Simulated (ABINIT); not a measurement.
# Quasiparticle gap of PbSe (Clausthalite) in ABINIT, part 3 of 3

Aim: the G0W0 gap of PbSe (Clausthalite) on LDA, step by step.

ABINIT 10.8.3; LDA and many-body steps on it, plane waves. Known limits of the many-body steps: not at the basis limit; model gap, bands may invert with spin-orbit coupling; screening runs away on this mesh; no spin-orbit coupling; coarse k mesh.

So far. Step 3 (Bands along the symmetry lines): The gap is 0.189 eV, as in the run before at this level. Step 4 (Empty states on the mesh, 4×4×4 mesh, 50 bands): On this mesh the gap is 0.189 eV.

## (5) Screening, 4×4×4 mesh, 46 bands, screening to 87.1 eV

The RPA dielectric matrix is built and inverted for each q.

This step: RPA screening on LDA, plane waves, norm-conserving pseudopotentials.

The input, run.abi:

```
acell 3*1.0 Angstrom
rprim 
  -0.000000000000 3.060650000000 3.060650000000
  3.060650000000 -0.000000000000 3.060650000000
  3.060650000000 3.060650000000 -0.000000000000
ntypat 2
znucl 82 34
natom 2
typat 1 2
xred 
  0.000000000000 0.000000000000 0.000000000000
  0.500000000000 0.500000000000 0.500000000000
pp_dirpath "pseudos"
pseudos "Pb.upf, Se.upf"
ecut 48
ngkpt 4 4 4
nshiftk 1
shiftk 0 0 0
kptopt 1
chksymbreak 0
istwfk *1
occopt 1
irdwfk 1
optdriver 3
nband 46
ecuteps 3.2
inclvkb 2
awtr 1
symchi 1
indata_prefix "in"
outdata_prefix "out"
tmpdata_prefix "tmp"
```

The run is started by

```console
$ OMP_NUM_THREADS=1 mpirun -n 8 abinit run.abi > log
```

Numbers of over 12 decimals in the logs are rounded to 6 here.

Output:

```text
.Version 10.8.3 of ABINIT. v10.8.2 released Aug 2026.

 Symmetries : space group Fm -3 m (#225); Bravais cF (face-center cubic)
[... echo of the input left out ...]
== DATASET  1 ==================================================================
-   mpi_nproc: 8, omp_nthreads: 1 (-1 if OMP is not activated)

--- !DatasetInfo
iteration_state: {dtset: 1, }
dimensions: {natom: 2, nkpt: 8, mband: 46, nsppol: 1, nspinor: 1, nspden: 1, mpw: 6183, }
cutoff_energies: {ecut:  48.0, pawecutdg:  -1.0, }
electrons: {nelect:   4.60000000E+01, charge:   0.00000000E+00, occopt:   1.00000000E+00, tsmear:   1.00000000E-02, }

 SCREENING: Calculation of the susceptibility and dielectric matrices

 Based on a program developped by R.W. Godby, V. Olevano, G. Onida, and L. Reining.
 Incorporated in ABINIT by V. Olevano, G.-M. Rignanese, and M. Torrent.
.Using double precision arithmetic ; gwpc =  8

[... cell and pseudopotentials left out ...]
--------------------------------------------------------------------------------

 ==== K-mesh for the wavefunctions ====
 Number of points in the irreducible wedge :     8
[... list of points left out ...]
 Together with 48 symmetry operations and time-reversal symmetry
 yields    64 points in the full Brillouin Zone.

 ==== Q-mesh for the screening function ====
 Number of points in the irreducible wedge :     8
[... list of points left out ...]
 Together with 48 symmetry operations and time-reversal symmetry
 yields    64 points in the full Brillouin Zone.

 setmesh: FFT mesh size selected  =    32x   32x   32
          total number of points  =        32768

 vcoul_init : cutoff-mode = AUXILIARY_FUNCTION
 q-points for optical limit:   1
     1)      0.000010    0.000020    0.000030

- screening: taking advantage of time-reversal symmetry
- Maximum band index for partially occupied states nbvw = 23
- Remaining bands to be divided among processors   nbcw = 23
- Number of bands treated by each node ~2

 Number of electrons calculated from density =   46.0000; Expected =   46.0000
 average of density, n =  0.118875
 r_s =    1.2617
 omega_plasma =   33.2584 [eV]

 calculating chi0 at frequencies [eV] :
  1    0.000000E+00    0.000000E+00
  2    0.000000E+00    3.325835E+01

--------------------------------------------------------------------------------
  q-point number  1        q = ( 0.000000, 0.000000, 0.000000) [r.l.u.]
--------------------------------------------------------------------------------
[... chi0 elements left out ...]
 For q-point:  0.000010 0.000020 0.000030
  dielectric constant = 325.2758
  dielectric constant without local fields = 374.2377

  Average fulfillment of the sum rule on Im[epsilon] for q-point    1 :     21.06  [%]
[... wings left out ...]
  q-point number  2        q = ( 0.250000, 0.000000, 0.000000) [r.l.u.]
--------------------------------------------------------------------------------
[... chi0 elements left out ...]
  Average fulfillment of the sum rule on Im[epsilon] for q-point    2 :     33.48  [%]

 [... 6 further q-points ...]
```

Elapsed: 23 s, on 8 MPI ranks of Arm Neoverse N1, shared host; peak memory 1.8 GiB; 3.1 min of CPU time.

This step gave:

* ε∞ with local fields, on this mesh, along the program's q direction: 325.3
* the same without local fields: 374.2
* plasma frequency: 33.26 eV
* plane waves in the screening matrix: 113

Local fields lower ε∞ by 13 %. The value itself is an artefact of the mesh, where one narrow direct gap carries too much weight.

## (6) Self-energy, 4×4×4 mesh, 46 bands, screening to 87.1 eV

The self-energy is evaluated for the states that the input lists, and the levels follow from it, in one-shot runs by the linearised quasiparticle equation.

This step: G0W0 on LDA, plane waves, norm-conserving pseudopotentials.

Changes to run.abi since step 5:

```diff
@@ -23,8 +23,17 @@
 irdwfk 1
-optdriver 3
+optdriver 4
 nband 46
+gwcalctyp 0
+ecutsigx 48
+symsigma 1
+nkptgw 2
+kptgw 
+  0.5000000000 0.0000000000 0.0000000000
+  0.0000000000 0.0000000000 0.0000000000
+bdgw 
+  21 26
+  21 26
 ecuteps 3.2
-inclvkb 2
-awtr 1
-symchi 1
+irdscr 1
+ppmodel 1
 indata_prefix "in"
```

Output:

```text
.Version 10.8.3 of ABINIT. v10.8.2 released Aug 2026.

 Symmetries : space group Fm -3 m (#225); Bravais cF (face-center cubic)
[... echo of the input left out ...]
== DATASET  1 ==================================================================
-   mpi_nproc: 8, omp_nthreads: 1 (-1 if OMP is not activated)

--- !DatasetInfo
iteration_state: {dtset: 1, }
dimensions: {natom: 2, nkpt: 8, mband: 46, nsppol: 1, nspinor: 1, nspden: 1, mpw: 6183, }
cutoff_energies: {ecut:  48.0, pawecutdg:  -1.0, }
electrons: {nelect:   4.60000000E+01, charge:   0.00000000E+00, occopt:   1.00000000E+00, tsmear:   1.00000000E-02, }

 SIGMA: Calculation of the GW corrections

 Based on a program developped by R.W. Godby, V. Olevano, G. Onida, and L. Reining.
 Incorporated in ABINIT by V. Olevano, G.-M. Rignanese, and M. Torrent.
.Using double precision arithmetic ; gwpc =  8

[... cell and pseudopotentials left out ...]
--------------------------------------------------------------------------------

 ==== K-mesh for the wavefunctions ====
 Number of points in the irreducible wedge :     8
[... list of points left out ...]
 Together with 48 symmetry operations and time-reversal symmetry
 yields    64 points in the full Brillouin Zone.

 ==== Q-mesh for screening function ====
 Number of points in the irreducible wedge :     8
[... list of points left out ...]
 Together with 48 symmetry operations and time-reversal symmetry
 yields    64 points in the full Brillouin Zone.

 vcoul_init : cutoff-mode = AUXILIARY_FUNCTION
 q-points for optical limit:   1
     1)      0.000010    0.000020    0.000030
 setmesh: FFT mesh size selected  =    54x   54x   54
          total number of points  =       157464

 Number of electrons calculated from density =   46.0000; Expected =   46.0000
 average of density, n =  0.118875
 r_s =    1.2617
 omega_plasma =   33.2584 [eV]

 === KS Band Gaps ===
  >>>> For spin  1
   Minimum direct gap =   0.1890 [eV], located at k-point      :   0.5000  0.0000  0.0000
   Fundamental gap    =   0.1890 [eV], Top of valence bands at :   0.5000  0.0000  0.0000
                                       Bottom of conduction at :   0.5000  0.0000  0.0000
 SIGMA fundamental parameters:
 PLASMON POLE MODEL  1
 number of plane-waves for SigmaX                 6183
 number of plane-waves for SigmaC and W            113
 number of plane-waves for wavefunctions          6183
 number of bands                                    46
 number of independent spin polarizations            1
 number of spinorial components                      1
 number of k-points in IBZ                           8
 number of q-points in IBZ                           8
 number of symmetry operations                      48
 number of k-points in BZ                           64
 number of q-points in BZ                           64
 number of frequencies for dSigma/dE                 9
 frequency step for dSigma/dE [eV]                0.25
 number of omega for Sigma on real axis              0
 max omega for Sigma on real axis  [eV]           0.00
 zcut for avoiding poles [eV]                     0.10

 EPSILON^-1 parameters (SCR file):
 dimension of the eps^-1 matrix on file            113
 dimension of the eps^-1 matrix used               113
 number of plane-waves for wavefunctions          6183
 number of bands                                    46
 number of q-points in IBZ                           8
 number of frequencies                               2
 number of real frequencies                          1
 number of imag frequencies                          1

 matrix elements of self-energy operator (all in [eV])

 Perturbative Calculation

--- !SelfEnergy_ee
iteration_state: {dtset: 1, }
kpoint     : [   0.500,    0.000,    0.000, ]
spin       : 1
KS_gap     :    0.189
QP_gap     :    0.035
Delta_QP_KS:   -0.153
data: !SigmaeeData |
     Band     E0 <VxcDFT>   SigX SigC(E0)      Z dSigC/dE  Sig(E)    E-E0       E
       21   5.376 -14.269 -16.249   2.676   0.785  -0.275 -13.723   0.546   5.922
       22   5.376 -14.269 -16.249   2.676   0.785  -0.275 -13.723   0.546   5.922
       23   6.785 -14.823 -15.479   1.721   0.799  -0.252 -13.972   0.850   7.635
       24   6.974 -10.941  -7.342  -2.740   0.812  -0.232 -10.244   0.697   7.671
       25   8.423 -11.305  -7.392  -2.855   0.811  -0.233 -10.447   0.859   9.282
       26   8.423 -11.305  -7.392  -2.855   0.811  -0.233 -10.447   0.859   9.282

--- !SelfEnergy_ee
iteration_state: {dtset: 1, }
kpoint     : [   0.000,    0.000,    0.000, ]
spin       : 1
KS_gap     :    6.457
QP_gap     :    7.106
Delta_QP_KS:    0.650
data: !SigmaeeData |
     Band     E0 <VxcDFT>   SigX SigC(E0)      Z dSigC/dE  Sig(E)    E-E0       E
       21   4.950 -13.794 -15.926   2.811   0.781  -0.280 -13.263   0.531   5.480
       22   4.950 -13.794 -15.926   2.811   0.781  -0.280 -13.263   0.531   5.480
       23   4.950 -13.794 -15.926   2.811   0.781  -0.280 -13.263   0.531   5.480
       24  11.406 -12.562  -7.309  -3.763   0.792  -0.262 -11.381   1.181  12.587
       25  11.406 -12.562  -7.309  -3.763   0.792  -0.262 -11.381   1.181  12.587
       26  11.406 -12.562  -7.309  -3.763   0.792  -0.262 -11.381   1.181  12.587

== END DATASET(S) ==============================================================
================================================================================

 -outvars: echo values of variables after computation  --------
           etotal      0.0000000000E+00
            nband          46
             nkpt           8
          spgroup         225
 [... the other variables as echoed above ...]

 Calculation completed.
```

The job ended after 9.1 s (8 MPI ranks; peak memory 2.1 GiB; 72 s of CPU time).

This step gave:

- G0W0 gap on the points computed: 0.03600 eV
- starting gap on the mesh: 0.1888 eV
- k of the valence top: 0.5, 0, 0
- k of the conduction bottom: 0.5, 0, 0
- Z at the valence top: 0.799
- Z at the conduction bottom: 0.812
- least direct G0W0 gap on the computed points: 0.03600 eV

The gap on the mesh goes from 0.19 eV to 0.04 eV, a correction of −0.15 eV.

Limits: finite bands, cutoff and mesh; model gap, bands may invert with spin-orbit coupling; no spin-orbit coupling; coarse k mesh. v1 is the top filled band, c1 the lowest empty one. The levels before and after the correction (eV, zero at the valence-band top of each column):

```
           conduction bottom  valence top
Kohn-Sham               0.19         0.00
     G0W0               0.04         0.00
```

|  | level | energy (eV) |
| --- | --- | --- |
| Kohn-Sham | (0.5 0 0) v3-v2 | -1.409 |
| Kohn-Sham | (0.5 0 0) v1 | 0.000 |
| Kohn-Sham | (0.5 0 0) c1 | 0.189 |
| Kohn-Sham | (0.5 0 0) c2-c3 | 1.638 |
| G0W0 | (0.5 0 0) v3-v2 | -1.713 |
| G0W0 | (0.5 0 0) v1 | 0.000 |
| G0W0 | (0.5 0 0) c1 | 0.036 |
| G0W0 | (0.5 0 0) c2-c3 | 1.647 |

## (7) Where the time went

Times are wall times on 8 MPI ranks of Arm Neoverse N1, shared host, good to a factor of about two.

```csv
step,time,share,memory (GiB)
ground state,35 s,22 %,0.76
bands along the symmetry lines,69 s,43 %,0.7
empty states on the mesh,23 s,15 %,0.61
screening,23 s,15 %,1.8
self-energy,9.1 s,6 %,2.1
```

## (8) Outcome

| Item | Value |
| --- | --- |
| LDA gap | 0.19 eV, direct |
| G0W0 gap on the mesh | 0.04 eV |
| GW settings | 4×4×4 mesh, 46 bands, screening to 87.1 eV, Godby-Needs plasmon pole |
| known limits | not at the basis limit; model gap, bands may invert with spin-orbit coupling; screening runs away on this mesh; no spin-orbit coupling; coarse k mesh |

In words: G0W0 moves the gap on the mesh from 0.19 eV to 0.04 eV (−0.15 eV), with Z of 0.80 and 0.81 at the edges. Local fields lower the RPA ε∞ on this mesh from 374.24 to 325.28. Only 2 of the mesh's irreducible points were corrected, so a valley elsewhere could overtake. The dearest step here is «bands along the symmetry lines». Bands and cutoff are finite, so the gap is not at the basis limit. The miss can reach some tenths of an eV and take either sign; the mesh is an error of its own. In the G0W0 run levels were corrected at 2 k points alone, so a gap called «on the mesh» is the least over those, and an edge elsewhere would be missed. The 4×4×4 mesh is coarse for this cell, which bears on the long-range parts of exchange and screening. Where an edge is built on 6p states of lead, bismuth or thallium, scalar-relativistic gaps usually stand too wide, by a few tenths to over one eV. With atoms this heavy and so narrow a gap, spin-orbit coupling can invert the bands. These scalar-relativistic gaps are then model values, not to be set against experiment, and a spin-orbit change taken from DFT can't simply be added. On this mesh the RPA ε∞ passes 90, more than nearly any semiconductor shows; a coarse mesh does this where one point with a narrow direct gap carries much weight. The screening is then too strong, and the G0W0 gap should not be taken as the material's.

[Paths, hosts, dates, memory and timing lines, banners, echoed tables and standing remarks are left out of the program output.]

[Logs are printed without paths, hosts, clocks, repeated set-up lines and the standing remarks that a program may print on its own settings, such as how far it seeks lower states.]

[Runs of the session that timed out or met a known fault of the program may be left out.]

[Hosts, paths, dates, database ids (printed as entryN), source tags and the programs' standing remarks are cut or masked in the printed files.]

[G0W0 gaps are taken among the corrected bands and points alone; a level outside them can change the order at an edge.]

[Where the unnamed code stands beside ABINIT at settings called matched, ABINIT's density can come from a denser mesh and the files from another edition; pairs whose starting gaps differed by over 0.03 eV were left out, so agreement reads better than it is.]
